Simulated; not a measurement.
**K2S (Fm-3m): V_S, q = 0**

Aim: the structure, spin and electronic states of V_S in K2S (Fm-3m) with charge 0. The model is a cell of 384 host atoms with 1 S taken out.

Main program and level: unnamed code; plane-wave PAW DFT, PBEsol; relaxation and single points of a defect supercell.

This is a report of a sequence of runs, with most program output left out.

## Step 1: Set-up

The cell holds 383 atoms: 256 K and 127 S. Its edges and angles: a = 25.409 Å, b = 25.409 Å, c = 25.409 Å, α = 109.5°, β = 109.5°, γ = 109.5°. It derives from K2S (space group Fm-3m). Nearest the centre at fractional (0.500, 0.500, 0.500): K305 at 3.18 Å, K173 at 3.18 Å, K337 at 3.18 Å, K338 at 3.18 Å, K341 at 3.18 Å, K260 at 3.18 Å, K358 at 3.18 Å, K16 at 3.18 Å.

Screening for the image-charge correction: ε∞ = 3.16, ε0 = 6.15, computed on the host (DFPT, PBEsol).

The cell's shortest repeat is 25.4 Å.

## Step 2: The atoms on their starting sites, PBEsol

A self-consistent run at fixed geometry supplies the density and the potential.

q0.ideal/input.yaml

```yaml
crystal:
  lattice:
    - [-7.334835, 7.334835, 7.334835]
    - [7.334835, -7.334835, 7.334835]
    - [7.334835, 7.334835, -7.334835]
  atoms:
    - { symbol: K, position: [0.0, 0.0, 0.25] }
    - { symbol: K, position: [0.0, 0.25, 0.0] }
    - { symbol: K, position: [0.0, 0.5, 0.75] }
    - { symbol: K, position: [0.0, 0.75, 0.5] }
    - { symbol: K, position: [0.25, 0.0, 0.0] }
    - { symbol: K, position: [0.25, 0.25, 0.75] }
    - { symbol: K, position: [0.25, 0.5, 0.5] }
    - { symbol: K, position: [0.25, 0.75, 0.25] }
[... 36 atom lines left out ...]
    - { symbol: S, position: [0.75, 0.0, 0.25] }
    - { symbol: S, position: [0.75, 0.25, 0.0] }
    - { symbol: S, position: [0.75, 0.5, 0.75] }
    - { symbol: S, position: [0.75, 0.75, 0.5] }
  supercell: [2, 2, 2]
  defects: [{ vacancy: 368 }]
basis:
  ecutwfc: 420
  xc_grid: 2
hamiltonian:
  xc: pbesol
kpoints:
  mp_grid: { grid: [1, 1, 1] }
scf:
  occupations: { method: fermi_dirac, width: 0.01 }
  max_iter: 80
output:
  forces: true
  charged_corrections:
    epsilon: 3.16
    static_epsilon: 6.15
    defect_position: [0.5, 0.5, 0.5]
  eigenvalues: true
checkpoint:
  write: "../q0.ideal.run"
  compress: false
  write_wavefunctions: false
  write_every: 100000
```

Command:

```
> dft run input.yaml --threads 32 --pin off --max-ram 131891MiB --backend cuda --events-out ev --progress --plain --runs-dir out
```

Wall time 10 s (1 × NVIDIA GB200 with 32 threads of Arm Neoverse V2, shared host); peak memory 3.4 GiB; 26 s of CPU time.

## Step 3: Geometry

Random displacements of about 0.05 Å break the site symmetry at the start, so that the relaxation can reach a distorted minimum if there is one.

q0.relax/input.yaml, as its differences from q0.ideal/input.yaml of step 2:

```diff
@@ -64,3 +64,3 @@
 scf:
-  occupations: { method: fermi_dirac, width: 0.01 }
+  occupations: { method: fixed }
   max_iter: 80
@@ -72,7 +72,10 @@
     defect_position: [0.5, 0.5, 0.5]
-  eigenvalues: true
+relax:
+  f_tol: 0.02
+  max_steps: 60
+  random_displacement: { amplitude: 0.05, seed: 17 }
 checkpoint:
-  write: "../q0.ideal.run"
+  write: "../q0.relax.run"
   compress: false
-  write_wavefunctions: false
+  write_wavefunctions: true
   write_every: 100000
```

Run time: 27 s. Hardware: 1 × NVIDIA GB200 with 32 threads; peak memory 12 GiB.

Step by step:

| step | energy less that of the first step (eV) | largest force component (eV/Å) |
| --- | --- | --- |
| 1 | 0.0000 | 0.2483 |
| 2 | -1.1318 | 0.0819 |
| 3 | -1.2821 | 0.0084 |
| 4 | -1.2821 | 0.0084 |

The atoms that moved most (Å, from the sites as typed, ahead of the random displacement, the mean shift of all atoms taken out):

| atom | dx | dy | dz | length |
| --- | --- | --- | --- | --- |
| K260 | -0.095 | 0.095 | -0.094 | 0.164 |
| K173 | 0.093 | -0.093 | -0.092 | 0.160 |
| K305 | -0.091 | -0.092 | 0.093 | 0.159 |
| K358 | 0.090 | 0.091 | 0.091 | 0.157 |
| K338 | 0.090 | -0.091 | 0.091 | 0.157 |
| K341 | -0.091 | 0.091 | 0.088 | 0.156 |
| K16 | -0.089 | -0.087 | -0.086 | 0.151 |
| K337 | 0.086 | 0.086 | -0.087 | 0.150 |

The largest force component ends at 0.0084 eV/Å, within the tolerance of 0.02 eV/Å. The energy fell by 1.28 eV, counted from the randomly displaced start.

The atoms nearest to the centre after the run:

| atom | distance (Å) |
| --- | --- |
| K337 | 3.327 |
| K16 | 3.329 |
| K341 | 3.330 |
| K358 | 3.332 |
| K338 | 3.333 |
| K305 | 3.334 |
| K173 | 3.339 |
| K260 | 3.341 |

## Step 4: Single point

The energy is taken again at one point at (¼, ¼, ¼), on the same structure. This run also reports how far each state near the gap is spread.

The sampling is now one point at (¼, ¼, ¼).

q0.quarter/input.yaml

```yaml
crystal:
  checkpoint: "../q0.relax.run"
  host: checkpoint
basis:
  ecutwfc: 420
  xc_grid: 2
hamiltonian:
  xc: pbesol
kpoints:
  mp_grid: { grid: [1, 1, 1], shift: [0.25, 0.25, 0.25] }
scf:
  occupations: { method: fermi_dirac, width: 0.01 }
  max_iter: 80
output:
  forces: true
  charged_corrections:
    epsilon: 3.16
    static_epsilon: 6.15
    defect_position: [0.5, 0.5, 0.5]
  eigenvalues: true
  eigenstates: { localisation: true }
checkpoint:
  read: "../q0.relax.run"
  write: "../q0.quarter.run"
  compress: false
  write_wavefunctions: false
  write_every: 100000
```

It took 58 s on 1 × NVIDIA GB200 with 32 threads; peak memory 13 GiB.

Under PBEsol at one point at (¼, ¼, ¼) the largest force component on this structure is 0.02 eV/Å.

States next to the filling edge at the first k-point, on the run's own zero (eigenstates.tsv). The participation number counts the atoms that a state is spread over, of 383; bands count from 0.

| spin | band | energy (eV) | occupation | participation | largest share on | share |
| --- | --- | --- | --- | --- | --- | --- |
| both | 1527 | 2.669 | 2.00 | 120.7 | S92 | 0.02 |
| both | 1528 | 2.669 | 2.00 | 110.4 | S40 | 0.02 |
| both | 1529 | 2.669 | 2.00 | 107.4 | S83 | 0.02 |
| both | 1530 | 2.670 | 2.00 | 119.2 | S177 | 0.02 |
| both | 1531 | 2.670 | 2.00 | 120.6 | S43 | 0.02 |
| both | 1532 | 4.687 | 2.00 | 13.8 | K16 | 0.10 |
| both | 1533 | 5.357 | 0.00 | 246.1 | K73 | 0.01 |
| both | 1534 | 5.358 | 0.00 | 250.4 | K218 | 0.01 |
| both | 1535 | 5.359 | 0.00 | 247.0 | K52 | 0.01 |
| both | 1536 | 5.530 | 0.00 | 257.7 | K337 | 0.01 |
| both | 1537 | 5.883 | 0.00 | 50.8 | K338 | 0.06 |

Under PBEsol at one point at (¼, ¼, ¼), the highest filled state is spread over 14 of 383 atoms, and the lowest empty one, 0.67 eV above it, is spread over 246 of 383 atoms.

## Step 5: Results

```
charge                                                                 : 0
total moment                                                           : none, the run has no spin polarisation
energy gained in the first finished relaxation of this state as set up : 1.28 eV, from the randomly displaced start
largest displacement from the ideal sites                              : 0.16 Å
atoms nearest to the centre                                            : K 3.33, K 3.33, K 3.33, K 3.33, K 3.33, K 3.33, K 3.34, K 3.34 Å
highest filled state at the first k-point                              : spread over 14 of 383 atoms
lowest empty state at the first k-point                                : 0.67 eV above it, spread over 246 of 383 atoms
```

In words: At charge 0 the cell relaxes by 1.28 eV from its start (a figure that depends in part on that start) in its first finished relaxation; after the last one (PBEsol) atoms stand up to 0.16 Å from the ideal sites; at the first k-point the highest filled state is spread over 14 of 383 atoms and the lowest empty one lies 0.67 eV above it. Counted from the ideal sites, the relaxation gains 0.14 eV. Under PBEsol, the energy fell by 1.282 eV from the randomly displaced start; against the sites as typed, K260 ends farthest off, by 0.16 Å, once the mean shift is taken out. Filled and empty levels lie under 1 eV apart, and no spin-polarised run was made, so a triplet could lie lower. What this leaves open: one k-point off the zone centre stands for the whole zone; PBEsol makes the gap too small and tends to spread out bound carriers.

[Logs are printed without paths, hosts, clocks, repeated set-up lines and the standing remarks that a program may print on its own settings, such as how far it seeks lower states.]

[Hosts, paths, dates, database ids (printed as entryN), source tags and the programs' standing remarks are cut or masked in the printed files.]

[A defect's name tells the site on which it was built; relaxed atoms can leave that site.]

[For some hosts the program warned that the k-mesh of the response run may be too coarse for force constants and the static dielectric constant; such warnings are not shown here.]
